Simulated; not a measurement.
**Collinear magnetic orders of GdN**

Does GdN prefer parallel or opposed moments?

Calculated with an electronic-structure code; PBE with U = 6 eV on Gd f; plane-wave spin-polarised DFT, collinear, PAW, self-consistent single point; PAW set soft_1.

This is a report of a sequence of runs, with most program output left out.

The database entry behind the starting cell differs from later determinations by our own check (about 0.3 % long), so it need not match the best structure at ambient conditions.

## (1) Starting point

Symmetry: Fm-3m, No. 225, cubic system. The conventional cell has a = 4.999 Å, b = 4.999 Å, c = 4.999 Å, α = 90.00°, β = 90.00°, γ = 90.00°. Gd has 6 N at 2.50 Å nearest. Nearest to N lie 6 Gd at 2.50 Å. Farther neighbours and most contacts between anions are not listed.

Coordinates:

```cif
data_structure
_symmetry_space_group_name_H-M 'Fm-3m'
_symmetry_Int_Tables_number 225
_cell_length_a 4.9990
_cell_length_b 4.9990
_cell_length_c 4.9990
_cell_angle_alpha 90.000
_cell_angle_beta 90.000
_cell_angle_gamma 90.000
_cell_volume 124.93
loop_
_atom_site_label
_atom_site_type_symbol
_atom_site_symmetry_multiplicity
_atom_site_Wyckoff_symbol
_atom_site_fract_x
_atom_site_fract_y
_atom_site_fract_z
_atom_site_occupancy
Gd1 Gd 4 a 0.00000 0.00000 0.00000 1
N1 N 4 b 0.50000 0.00000 0.00000 1
```

## (2) Run 1 (ferro +)

A self-consistent run from these starting moments shows which magnetic state they lead to.

All moments start parallel, the simplest order.

File input.yaml:

```yaml
crystal:
  lattice:
    - [0.0, 2.4995, 2.4995]
    - [2.4995, 0.0, 2.4995]
    - [2.4995, 2.4995, 0.0]
  atoms:
    - { symbol: Gd, position: [0.0, 0.0, 0.0], spin: 7.0 }
    - { symbol: "N", position: [0.5, 0.5, 0.5] }
magnetization:
  spin_polarized: true
kpoints:
  mp_grid: { grid: [8, 8, 8] }
hamiltonian:
  xc: pbe
  hubbard:
    sites: [{ species: Gd, l: f, u_eff: 6.0 }]
    projectors: ortho-atomic
  pseudopotentials: { kind: paw, paw: { folder: soft_1 } }
scf:
  occupations: { method: fermi_dirac, width: 0.05 }
  lower_state_search: "off"
checkpoint:
  write: ground.run
  compress: false
  write_wavefunctions: false
  write_every: 100000
```

Started as:

```console
dft run input.yaml --threads 4 --pin off --max-ram 8192MiB --backend cpu --events-out ev --progress --plain --runs-dir out
```

The job ended after 0.7 s (4 threads of Arm Neoverse V2, shared host; peak memory 0.28 GiB).

Site moment by atom:

| atom | site moment (μB) |
| --- | --- |
| Gd1 | 6.94 |
| N2 | -0.15 |

The run ends ferromagnetic, with moments up to 6.94 μB.

## (3) Start 2: antiferro q=(0,1/2,1/2) +−

Wavevectors q are in fractions of the reciprocal vectors of the first cell as typed.

Now an order with opposed moments, at the same cutoff and smearing.

This order needs a doubled cell of 4 atoms.

input.yaml, the sections that differ from step 2:

```yaml
crystal:
  lattice:
    - [0.0, 2.4995, 2.4995]
    - [4.999, 0.0, 4.999]
    - [4.999, 2.4995, 2.4995]
  atoms:
    - { symbol: Gd, position: [0.0, 0.0, 0.0], spin: 7.0 }
    - { symbol: Gd, position: [0.0, 0.5, 0.0], spin: -7.0 }
    - { symbol: "N", position: [0.5, 0.0, 0.5] }
    - { symbol: "N", position: [0.5, 0.5, 0.5] }
kpoints:
  mp_grid: { grid: [8, 4, 8] }
# magnetization, hamiltonian, scf, checkpoint: as in step 2
```

It took 1.7 s on 4 threads; peak memory 0.45 GiB.

Site moment by atom:

```
atom  site moment (μB)
 Gd1              6.92
 Gd2             -6.92
  N3              0.05
  N4             -0.05
```

The run ends antiferromagnetic, with moments up to 6.92 μB, 6.17 meV an atom above the first run in free energy.

## (4) Start 3: antiferro q=(0,0,1/2) +−

This order needs a doubled cell of 4 atoms.

This run holds the same structure in another cell (b 7.070 → 3.535 Å, c 6.122 → 7.070 Å, α 30.0 → 60.0°, β 54.7 → 60.0°).

input.yaml, the sections that differ from step 3:

```yaml
crystal:
  lattice:
    - [0.0, 2.4995, 2.4995]
    - [2.4995, 0.0, 2.4995]
    - [4.999, 4.999, 0.0]
  atoms:
    - { symbol: Gd, position: [0.0, 0.0, 0.0], spin: 7.0 }
    - { symbol: Gd, position: [0.0, 0.0, 0.5], spin: -7.0 }
    - { symbol: "N", position: [0.5, 0.5, 0.25] }
    - { symbol: "N", position: [0.5, 0.5, 0.75] }
kpoints:
  mp_grid: { grid: [8, 8, 4] }
# magnetization, hamiltonian, scf, checkpoint: as in step 3
```

The job ended after 1.5 s (4 threads; peak memory 0.44 GiB; 5.2 s of CPU time).

Site moment by atom:

```
atom  site moment (μB)
 Gd1              6.93
 Gd2             -6.93
  N3              0.00
  N4              0.00
```

The run ends antiferromagnetic, with moments up to 6.93 μB, 5.41 meV an atom above the first run in free energy.

## (5) Energies of the orders

Lowest of the starts tried; no proof of the ground state. Ranking, by row:

| typed order | final state | order kept | energy over the lowest (meV an atom) | energy (meV a magnetic atom) | largest moment (μB) | net moment (μB a cell) | atoms |
| --- | --- | --- | --- | --- | --- | --- | --- |
| ferro + | ferromagnetic | yes | 0 | 0 | 6.937 | 7 | 2 |
| antiferro q=(0,0,1/2) +- | antiferromagnetic | yes | 5.412 | 10.82 | 6.928 | 0 | 4 |
| antiferro q=(0,1/2,1/2) +- | antiferromagnetic | yes | 6.173 | 12.35 | 6.921 | 0 | 4 |

## (6) Do the couplings give these energies?

Couplings from a run on the lowest state (constrained moments), the nearest shells, then any above a tenth of the largest J:

```csv
pair,distance (Å),mean J (meV),range within the shell (meV)
Gd–Gd,3.53,0.666,0
Gd–Gd,5.00,0.0825,0
Gd–Gd,6.12,0.0120,0
Gd–Gd,7.07,0.0302,0
Gd–Gd,7.90,0.0186,0
Gd–Gd,8.66,0.0019,0
Gd–Gd,9.35,0.00242,0
Gd–Gd,10.00,0.00564,0
```

With E = −Σ J e·e over ordered pairs, summed pair by pair out to 11.18 Å, the orders cost (meV a magnetic atom):

| typed order | self-consistent | from the couplings |
| --- | --- | --- |
| ferro + | 0.0 | 0.0 |
| antiferro q=(0,0,1/2) +- | 10.8 | 10.2 |
| antiferro q=(0,1/2,1/2) +- | 12.3 | 12.0 |

## (7) What came out

| Quantity | Value |
| --- | --- |
| lowest state found | ferromagnetic (typed ferro +) |
| largest site moment in that state | 6.94 μB |
| net moment a cell in that state | 7 μB |
| next state | antiferromagnetic, 10.8 meV a magnetic atom higher |

Of the runs that finished, the ferromagnetic state from the start «ferro +» lies lowest, with moments up to 6.94 μB, 11 meV a magnetic atom below the next, an antiferromagnetic state. The moments on Gd change by no more than 1 % between the orders, so they keep their size. The couplings rank the orders as the self-consistent runs do; the largest miss is 0.626 meV, on an order at 10.8 meV.

**Limits.** Only free energies at a smearing of 0.05 eV are compared; with states at the Fermi level the differences shift at zero width. Only 3 distinct collinear end states were compared; further patterns, canted and longer-period orders are not in the ranking. The cell is a database entry; whether it is the phase that this substance takes at low temperature was not checked, so the results belong to this structure alone. The program's own search for lower states was off in the run that this rests on. The 4f shell is half filled, so it carries no orbital moment to first order.

[Logs and program files are shortened in this print: banners, set-up blocks, solver, clock and traceback lines can be left out without a mark of their own.]

[Logs are printed without paths, hosts, clocks, repeated set-up lines and the standing remarks that a program may print on its own settings, such as how far it seeks lower states.]

[Hosts, paths, dates, database ids (printed as entryN), source tags and the programs' standing remarks are cut or masked in the printed files.]

[Where a cell is said to come from a database of computed structures, the database is the Materials Project.]
